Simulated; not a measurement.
# Phonon-limited resistivity of Cu3Au (Pm-3m)

Aim: how strongly do electrons couple to phonons in Cu3Au (Pm-3m), and what resistivity does that give?

Calculated with an electronic-structure code; DFT PBE, scalar-relativistic, plane waves, PAW; PAW set soft_1.

**1. The structure**

Symmetry: Pm-3m, No. 221, cubic system. The conventional cell has a = 3.740 Å, b = 3.740 Å, c = 3.740 Å, α = 90.00°, β = 90.00°, γ = 90.00°. Nearest to Cu lie 4 Au at 2.64 Å and 8 Cu at 2.64 Å. Nearest to Au lie 12 Cu at 2.64 Å. Farther neighbours are not listed.

**2. Relaxing cell and atoms**

The structure is brought to rest under this functional.

Input file input.yaml:

```yaml
crystal:
  lattice:
    - [3.74, 0.0, 0.0]
    - [0.0, 3.74, 0.0]
    - [0.0, 0.0, 3.74]
  atoms:
    - { symbol: Cu, position: [0.0, 0.5, 0.5] }
    - { symbol: Cu, position: [0.5, 0.0, 0.5] }
    - { symbol: Cu, position: [0.5, 0.5, 0.0] }
    - { symbol: Au, position: [0.0, 0.0, 0.0] }
kpoints:
  mp_grid: { grid: [8, 8, 8] }
hamiltonian:
  xc: pbe
  pseudopotentials: { kind: paw, paw: { folder: soft_1 } }
scf:
  occupations: { method: gaussian, width: 0.1 }
output:
  forces: true
  stress: true
  eigenvalues: true
relax:
  adjacent_minimum: "off"
  f_tol: 0.005
  max_steps: 80
  cell: { stress_tol: 0.05 }
```

Started as:

```console
> dft run input.yaml --threads 4 --pin off --max-ram 12288MiB --backend cpu --events-out ev --progress --plain --runs-dir out
```

Numbers of over 12 decimals in the logs are rounded to 6 here.

The program printed:

```text
Engine: dft, x86_64-unknown-linux-gnu
Pseudopotentials: kind: paw
Pseudopotential: Cu, paw, valence charge 19, recommended cutoff 420 eV (normal), soft_1/Cu.paw
Pseudopotential: Au, paw, valence charge 19, recommended cutoff 420 eV (normal), soft_1/Au.paw
Functional definition: PBE
  parameter kappa = 0.804
  parameter beta = 0.066725
  exchange = pbe_x(kappa = kappa, mu = beta*pi^2/3)
  correlation = pbe_c(beta = beta)
Crystal: 4 atoms, lattice volume = 52.314 Å³
Basis set: ecut = 420 eV, 1021 PW (Γ), exchange–correlation on 50×50×50 points (8 copies of the dense FFT grid, shifted against one another)
Bands: 46, of which v1, the nominal top of the filled ones, is band 38 counted from 1 (37 counted from 0)
Symmetry: 48 space group operations
Space group: Pm-3m (ITA 221), of the structure as read, at distance tolerance 3.7e-5 Å
k-points: 35 of 512
Non-local potential: Cu, projectors of the file, l = 0: 3, l = 1: 2, l = 2: 3, l = 3: 1
Non-local potential: Au, projectors of the file, l = 0: 3, l = 1: 2, l = 2: 2, l = 3: 1
PAW form: soft (Blöchl's): semilocal exchange-correlation on the pseudo side does not see the compensation charge
PAW one-centre angular grid: Cu, 590 points (default); XC on 64 Gauss nodes
PAW one-centre angular grid: Au, 590 points (default); XC on 64 Gauss nodes
Initial density: superposition of atomic densities (chi_scale 0.1, normalization cell, long waves kept (reshape's long-wave potential 0.00 eV rms))
Initial wavefunctions: pseudopotential atomic-orbital guess
Functional: x = pbe(κ = 0.804, μ = 0.219515), c = pbe(β = 0.066725)
SCF iter   1: F=—  HF=-33032.453120 eV  |F-HF|=—  |Δ(HF+E_count)|=         —  Δρ=1.87e-1  dr2=3.10e1  ethr=3.10e-3  ⟨swp⟩=4.9  Hψ=5044  notcnv=0  defer=10
preconditioner: auto → Kerker (q_TF=auto, 2.904 Å⁻¹)  [metal: Δε(μ)=0.039 eV  Ē_g=10.399 eV  σ=0.100 eV  W_gap=0.22  n_scr=18 (ndim 8)  ℏωp=34.1 eV  f_vac=0.000  D(μ)=1.07/eV (n_scr^D=6)]
SCF iter   2: F=—  HF=-33028.834425 eV  |F-HF|=—  |Δ(HF+E_count)|=    3.62e0  Δρ=1.02e-1  dr2=1.01e1  ethr=3.10e-3  ⟨swp⟩=2.3  Hψ=2969  notcnv=0  defer=87
preconditioner: auto → Resta (q_TF=auto, 2.904 Å⁻¹)  ε∞=11.7  [insulator: Δε(μ)=0.151 eV  Ē_g=10.423 eV  σ=0.100 eV  W_gap=0.67  n_scr=18 (ndim 8)  ℏωp=34.1 eV  f_vac=0.000  D(μ)=0.66/eV (n_scr^D=0)  ε∞_Penn≈11.7]
SCF iter   3: F=—  HF=-33027.027093 eV  |F-HF|=—  |Δ(HF+E_count)|=    1.81e0  Δρ=2.28e-2  dr2=5.02e-1  ethr=3.10e-3  ⟨swp⟩=2.9  Hψ=2867  notcnv=0  defer=89
SCF iter   4: F=—  HF=-33026.912111 eV  |F-HF|=—  |Δ(HF+E_count)|=   1.15e-1  Δρ=1.52e-2  dr2=8.67e-2  ethr=6.61e-4  ⟨swp⟩=2.2  Hψ=2605  notcnv=0  defer=88
SCF iter   5: F=—  HF=-33026.895912 eV  |F-HF|=—  |Δ(HF+E_count)|=   1.62e-2  Δρ=3.65e-3  dr2=5.57e-3  ethr=1.14e-4  ⟨swp⟩=2.4  Hψ=2627  notcnv=0  defer=89
SCF iter   6: F=—  HF=-33026.893030 eV  |F-HF|=—  |Δ(HF+E_count)|=   2.88e-3  Δρ=1.35e-3  dr2=1.71e-3  ethr=7.32e-6  ⟨swp⟩=2.1  Hψ=2793  notcnv=0  defer=89
SCF iter   7: F=—  HF=-33026.892584 eV  |F-HF|=—  |Δ(HF+E_count)|=   4.46e-4  Δρ=4.09e-4  dr2=2.10e-4  ethr=2.25e-6  ⟨swp⟩=2.3  Hψ=2117  notcnv=0  defer=89
SCF iter   8: F=—  HF=-33026.892535 eV  |F-HF|=—  |Δ(HF+E_count)|=   4.94e-5  Δρ=8.09e-5  dr2=3.72e-6  ethr=2.76e-7  ⟨swp⟩=2.0  Hψ=2201  notcnv=0  defer=89
SCF iter   9: F=—  HF=-33026.892520 eV  |F-HF|=—  |Δ(HF+E_count)|=   1.47e-5  Δρ=2.65e-5  dr2=5.17e-7  ethr=4.89e-9  ⟨swp⟩=1.6  Hψ=1634  notcnv=0  defer=89
SCF iter  10: F=-33026.892520 eV  HF=-33026.892520 eV  |F-HF|=1.70e-9  |Δ(HF+E_count)|=   1.10e-7  Δρ=5.82e-6  dr2=1.37e-8  ethr=1.32e-10  ⟨swp⟩=9.9  Hψ=6852  notcnv=0
SCF 1 converged in 10 iterations: F = -33026.892520 eV  dr2 = 1.37e-8
  greatest PAW one-centre occupation: 1.000 electrons in one spin orbital (limit 2), on the Au atom at site 3 (counted from 0), in its partial waves of l = 0
relax step   1: F+E_penalty+E_count = -33026.89251979 eV  Δ(F+E_penalty+E_count) = +0.000e0 eV  max|allowed force component| = 2.651e-28 eV/Å  Δτ_max = 0.0000 Å  P = +5.228 GPa  Ω = 52.314 Å³  (10 SCF iters, dr2 threshold 1.00e-7 eV, accepted)
Crystal: 4 atoms, lattice volume = 53.838 Å³
Initial density: handed on by an earlier stage of this run
Initial wavefunctions: those handed on with the density
iter 1 solved again at ethr=2.35e-5 eV; its pass at ethr=3.10e-3 eV (dr2=1.79e-2 eV) is discarded
SCF iter   1: F=—  HF=-33026.924168 eV  |F-HF|=—  |Δ(HF+E_count)|=         —  Δρ=5.86e-3  dr2=1.82e-2  ethr=2.35e-5  ⟨swp⟩=1.3  Hψ=6602  notcnv=0
preconditioner: auto → Kerker (q_TF=auto, 2.890 Å⁻¹)  [metal: Δε(μ)=0.090 eV  Ē_g=10.357 eV  σ=0.100 eV  W_gap=0.46  n_scr=26 (ndim 8)  ℏωp=33.6 eV  f_vac=0.000  D(μ)=1.44/eV (n_scr^D=6)]
SCF iter   2: F=—  HF=-33026.920640 eV  |F-HF|=—  |Δ(HF+E_count)|=   3.53e-3  Δρ=2.27e-3  dr2=4.88e-3  ethr=2.35e-5  ⟨swp⟩=2.3  Hψ=2268  notcnv=0
SCF iter   3: F=—  HF=-33026.919568 eV  |F-HF|=—  |Δ(HF+E_count)|=   1.07e-3  Δρ=1.18e-3  dr2=9.58e-4  ethr=6.42e-6  ⟨swp⟩=2.1  Hψ=2011  notcnv=0
SCF iter   4: F=—  HF=-33026.919353 eV  |F-HF|=—  |Δ(HF+E_count)|=   2.16e-4  Δρ=4.77e-4  dr2=1.73e-4  ethr=1.26e-6  ⟨swp⟩=2.1  Hψ=2063  notcnv=0
SCF iter   5: F=—  HF=-33026.919286 eV  |F-HF|=—  |Δ(HF+E_count)|=   6.62e-5  Δρ=9.70e-5  dr2=9.58e-6  ethr=2.27e-7  ⟨swp⟩=2.0  Hψ=2227  notcnv=0
SCF iter   6: F=—  HF=-33026.919288 eV  |F-HF|=—  |Δ(HF+E_count)|=   1.85e-6  Δρ=4.97e-5  dr2=2.32e-6  ethr=1.26e-8  ⟨swp⟩=2.0  Hψ=2196  notcnv=0
SCF iter   7: F=—  HF=-33026.919288 eV  |F-HF|=—  |Δ(HF+E_count)|=   5.87e-7  Δρ=1.55e-5  dr2=1.29e-7  ethr=5.26e-10  ⟨swp⟩=2.6  Hψ=5680  notcnv=0
SCF iter   8: F=-33026.919288 eV  HF=-33026.919288 eV  |F-HF|=1.67e-8  |Δ(HF+E_count)|=   5.30e-8  Δρ=5.42e-6  dr2=1.91e-8  ethr=1.70e-10  ⟨swp⟩=3.1  Hψ=4506  notcnv=0
SCF 2 converged in 8 iterations: F = -33026.919288 eV  dr2 = 1.91e-8
relax step   2: F+E_penalty+E_count = -33026.91928766 eV  Δ(F+E_penalty+E_count) = -2.677e-2 eV  max|allowed force component| = 1.643e-29 eV/Å  Δτ_max = 0.0000 Å  P = +0.766 GPa  Ω = 53.838 Å³  energy of the carried Pulay correction = -1.126e-3 eV  (8 SCF iters, dr2 threshold 4.00e-7 eV, accepted)
Crystal: 4 atoms, lattice volume = 54.108 Å³
iter 1 solved again at ethr=5.93e-7 eV; its pass at ethr=3.10e-3 eV (dr2=4.51e-4 eV) is discarded
SCF iter   1: F=—  HF=-33026.919933 eV  |F-HF|=—  |Δ(HF+E_count)|=         —  Δρ=1.02e-3  dr2=5.55e-4  ethr=5.93e-7  ⟨swp⟩=2.2  Hψ=6369  notcnv=0
preconditioner: auto → Kerker (q_TF=auto, 2.887 Å⁻¹)  [metal: Δε(μ)=0.080 eV  Ē_g=10.289 eV  σ=0.100 eV  W_gap=0.41  n_scr=26 (ndim 8)  ℏωp=33.5 eV  f_vac=0.000  D(μ)=1.50/eV (n_scr^D=6)]
SCF iter   2: F=—  HF=-33026.919829 eV  |F-HF|=—  |Δ(HF+E_count)|=   1.04e-4  Δρ=3.92e-4  dr2=1.47e-4  ethr=5.93e-7  ⟨swp⟩=2.4  Hψ=2143  notcnv=0
SCF iter   3: F=—  HF=-33026.919786 eV  |F-HF|=—  |Δ(HF+E_count)|=   4.26e-5  Δρ=2.06e-4  dr2=3.00e-5  ethr=1.94e-7  ⟨swp⟩=2.1  Hψ=1974  notcnv=0
SCF iter   4: F=—  HF=-33026.919780 eV  |F-HF|=—  |Δ(HF+E_count)|=   6.81e-6  Δρ=8.23e-5  dr2=5.33e-6  ethr=3.95e-8  ⟨swp⟩=2.1  Hψ=2047  notcnv=0
iter 5 did not close the SCF: its close was put off for the readings that it lacked (scf_convergence_deferred on its scf_iter line)
SCF iter   5: F=-33026.919778 eV  HF=-33026.919778 eV  |F-HF|=1.49e-7  |Δ(HF+E_count)|=   1.39e-6  Δρ=1.72e-5  dr2=2.96e-7  ethr=7.02e-9  ⟨swp⟩=2.1  Hψ=2235  notcnv=0
SCF iter   6: F=-33026.919778 eV  HF=-33026.919778 eV  |F-HF|=5.89e-8  |Δ(HF+E_count)|=   5.09e-8  Δρ=8.53e-6  dr2=7.08e-8  ethr=3.89e-10  ⟨swp⟩=2.1  Hψ=5342  notcnv=0
SCF 3 converged in 6 iterations: F = -33026.919778 eV  dr2 = 7.08e-8
relax step   3: F+E_penalty+E_count = -33026.91977816 eV  Δ(F+E_penalty+E_count) = -4.905e-4 eV  max|allowed force component| = 2.235e-29 eV/Å  Δτ_max = 0.0000 Å  P = +0.051 GPa  Ω = 54.108 Å³  energy of the carried Pulay correction = -1.322e-3 eV  (6 SCF iters, dr2 threshold 4.00e-7 eV, accepted)
[...]
relax step   4: F+E_penalty+E_count = -33026.91976720 eV  Δ(F+E_penalty+E_count) = +1.096e-5 eV  max|allowed force component| = 5.703e-30 eV/Å  Δτ_max = 0.0000 Å  P = +0.001 GPa  Ω = 54.128 Å³  energy of the carried Pulay correction = -1.337e-3 eV  (6 SCF iters, dr2 threshold 6.61e-9 eV, accepted)
Basis set: ecut = 420 eV, 1021 PW (Γ), exchange–correlation on 54×54×54 points (8 copies of the dense FFT grid, shifted against one another)
Initial wavefunctions: pseudopotential atomic-orbital guess (no wavefunctions were taken with the density)
iter 1 solved again at ethr=2.44e-8 eV; its pass at ethr=3.10e-3 eV (dr2=1.85e-5 eV) is discarded
SCF iter   1: F=—  HF=-33026.920501 eV  |F-HF|=—  |Δ(HF+E_count)|=         —  Δρ=5.67e-4  dr2=4.38e-6  ethr=2.44e-8  ⟨swp⟩=3.0  Hψ=9396  notcnv=0
SCF iter   2: F=—  HF=-33026.920867 eV  |F-HF|=—  |Δ(HF+E_count)|=   3.66e-4  Δρ=3.17e-4  dr2=6.55e-6  ethr=5.76e-9  ⟨swp⟩=2.1  Hψ=2614  notcnv=0
SCF iter   3: F=—  HF=-33026.920999 eV  |F-HF|=—  |Δ(HF+E_count)|=   1.32e-4  Δρ=5.68e-5  dr2=4.00e-7  ethr=5.76e-9  ⟨swp⟩=2.0  Hψ=2151  notcnv=0
SCF iter   4: F=—  HF=-33026.921000 eV  |F-HF|=—  |Δ(HF+E_count)|=   1.01e-6  Δρ=1.31e-5  dr2=3.03e-8  ethr=5.26e-10  ⟨swp⟩=2.0  Hψ=2942  notcnv=0
SCF iter   5: F=—  HF=-33026.921000 eV  |F-HF|=—  |Δ(HF+E_count)|=   2.35e-7  Δρ=4.87e-6  dr2=2.07e-9  ethr=3.99e-11  ⟨swp⟩=2.0  Hψ=2380  notcnv=0
SCF iter   6: F=—  HF=-33026.921000 eV  |F-HF|=—  |Δ(HF+E_count)|=   2.59e-8  Δρ=5.15e-7  dr2=7.40e-11  ethr=2.73e-12  ⟨swp⟩=2.0  Hψ=2940  notcnv=0
SCF iter   7: F=-33026.921000 eV  HF=-33026.921000 eV  |F-HF|=7.28e-12  |Δ(HF+E_count)|=  2.33e-10  Δρ=9.53e-8  dr2=1.00e-11  ethr=1.00e-12  ⟨swp⟩=4.1  Hψ=4844  notcnv=0
SCF 5 converged in 7 iterations: F = -33026.921000 eV  dr2 = 1.00e-11
relax step   5: F+E_penalty+E_count = -33026.92100043 eV  Δ(F+E_penalty+E_count) = -1.233e-3 eV  max|allowed force component| = 1.841e-29 eV/Å  Δτ_max = 0.0000 Å  P = -0.025 GPa  Ω = 54.128 Å³  stress off target by 2.49e-2 GPa  SCF on the basis re-selected at this cell (its energy is not comparable with the rows above)  (7 SCF iters)
basis re-selected at this cell: Δ(F+E_penalty+E_count) = -1.233e-3 eV, ΔP = -0.025 GPa vs the last step (what re-selecting the basis moved, of the pressure what is left beyond the Pulay correction that the steps carried, after the strain that the cell walked since its last selection, with what the two solves' SCF thresholds leave and, on support functions, any second-order correction that the steps lacked; it is no measure of the basis error at this ecutwfc). The dense FFT grid was sized anew with the basis: this SCF ran on 27×27×27 points, the steps before it on 25×25×25, so part of this shift can come from that change (see relax.cell in the input reference). [rest of the remark cut]
SCF converged after 7 iterations
Free energy (F): -33026.921000 eV
Harris-Foulkes:  -33026.921000 eV  (|F-HF|=7.28e-12)
Internal energy: -33026.913431 eV  (E = F + TS)
E sigma→0 (E₀):  -33026.917216 eV
Entropy (-TS):   -0.007570 eV (-1.892 meV/atom)
Fermi energy:    17.193106 eV
--- Per-component energies (eV) ---
  E_band       = -1326.930435
  E_kinetic    = 1358.786559
  E_local      = -15610.169188  (includes V_loc(G=0)·N_el)
  E_nonlocal   = 2775.196919
  E_hartree    = 6652.167746
  E_xc         = -421.084586
  E_vxc        = -527.184334  (∫ρ·V_xc dr)
  E_paw        = -15180.708659  (= ΣΔE_a)
  E_vpaw       = -2627.900313  (= ΣTr[D̂ρ^β])
  E_aug_tail   = 0.004591  (compensation charges beyond the density's cutoff)
  E_ewald      = -12601.106812
  E_smearing   = -0.007570  (= −TS)
  E_closure    = -0.000000  (closes the sum)
  Σ components = -33026.921000   (vs F -33026.921000, Δ=0.00e0)
--- Forces (eV/Å), atoms counted from 1 ---
  atom   1  Cu     0.00000000    -0.00000000     0.00000000
  atom   2  Cu     0.00000000     0.00000000     0.00000000
  atom   3  Cu     0.00000000    -0.00000000     0.00000000
  atom   4  Au     0.00000000     0.00000000     0.00000000
  max |Σ_I F_I| component: 4.42e-29 eV/Å
--- Stress (GPa, compression-positive) ---
       -0.024934       0.000000      -0.000000
        0.000000      -0.024934       0.000000
       -0.000000       0.000000      -0.024934
  P = ⅓ Tr σ = -0.0249 GPa (-0.249 kbar)
--- Band table (eV; the first three rows and the last of 35) ---
  k-point 0: bands = [... 34 lower, 15.7822, 15.7822, 15.7822, 18.3954, 18.3954, 18.3954, 22.9365, 24.4035, ... 4 higher]
  k-point 1: bands = [... 34 lower, 15.6302, 15.6650, 15.7820, 17.3932, 18.9304, 18.9304, 23.3245, 24.3467, ... 4 higher]
  k-point 2: bands = [... 34 lower, 15.4520, 15.6652, 15.7332, 15.7816, 20.1025, 20.1025, 23.6547, 24.1957, ... 4 higher]
  k-point 34: bands = [... 34 lower, 15.5805, 15.5805, 16.1112, 16.1398, 16.1398, 16.1398, 19.4930, 21.0935, ... 4 higher]
--- Relaxed structure (4 steps of the walk, 4 accepted, 1 SCFs on fresh bases) ---
  F+E_penalty+E_count = -33026.92100043 eV   max|allowed force component| = 1.841e-29 eV/Å   (the final SCF, on the basis selected at the relaxed cell)
  cell:  # Å, volume = 54.1277 Å³
    - [3.782741, 0, 0]
    - [0, 3.782741, 0]
    - [0, 0.0, 3.782741]
  atoms:
    - { symbol: Cu, position: [0, 0.5, 0.5] }
    - { symbol: Cu, position: [0.5, 0, 0.5] }
    - { symbol: Cu, position: [0.5, 0.5, 0] }
    - { symbol: Au, position: [0, 0, 0] }
```

Elapsed: 6.1 s, on 4 threads of Intel Xeon Platinum 8488C (Sapphire Rapids), shared host; peak memory 0.57 GiB.

Step by step:

| step | energy less that of the first step (eV) | largest force component (eV/Å) | pressure (GPa) | volume (Å³) |
| --- | --- | --- | --- | --- |
| 1 | 0.0000 | 0.0000 | 5.23 | 52.31 |
| 2 | -0.0268 | 0.0000 | 0.77 | 53.84 |
| 3 | -0.0273 | 0.0000 | 0.05 | 54.11 |
| 4 | -0.0272 | 0.0000 | 0.00 | 54.13 |
| 5* | -0.0285 | 0.0000 | -0.02 | 54.13 |

Relaxation steps marked * repeat the geometry before them on a plane-wave basis chosen anew for their cell, so energy and pressure can jump there.

Forces are held to the 48 operations that the run works with; a distortion that breaks them can't arise in this run.

| conventional cell, symmetrised | before | after | change |
| --- | --- | --- | --- |
| a (Å) | 3.740 | 3.783 | +1.1 % |
| b (Å) | 3.740 | 3.783 | +1.1 % |
| c (Å) | 3.740 | 3.783 | +1.1 % |
| volume (Å³/atom) | 13.08 | 13.53 | +3.5 % |

The relaxed structure:

```xyz
4
Lattice="3.7827 0.0000 0.0000 0.0000 3.7827 0.0000 0.0000 0.0000 3.7827" Properties=species:S:1:pos:R:3 pbc="T T T"
Cu    0.0000    1.8914    1.8914
Cu    1.8914    0.0000    1.8914
Cu    1.8914    1.8914    0.0000
Au    0.0000    0.0000    0.0000
```

Numbers from this step:

```
pressure          : -0.02493 GPa
volume per atom   : 13.53 Å³/atom
metallic on mesh  : yes
gap on the k-mesh : 0 eV
```

The largest force is now zero by symmetry and the largest stress component 0.025 GPa, small enough for phonons.

(Continued in part 2 of 3.)

[Logs are printed without paths, hosts, clocks, repeated set-up lines and the standing remarks that a program may print on its own settings, such as how far it seeks lower states.]

[Hosts, paths, dates, database ids (printed as entryN), source tags and the programs' standing remarks are cut or masked in the printed files.]
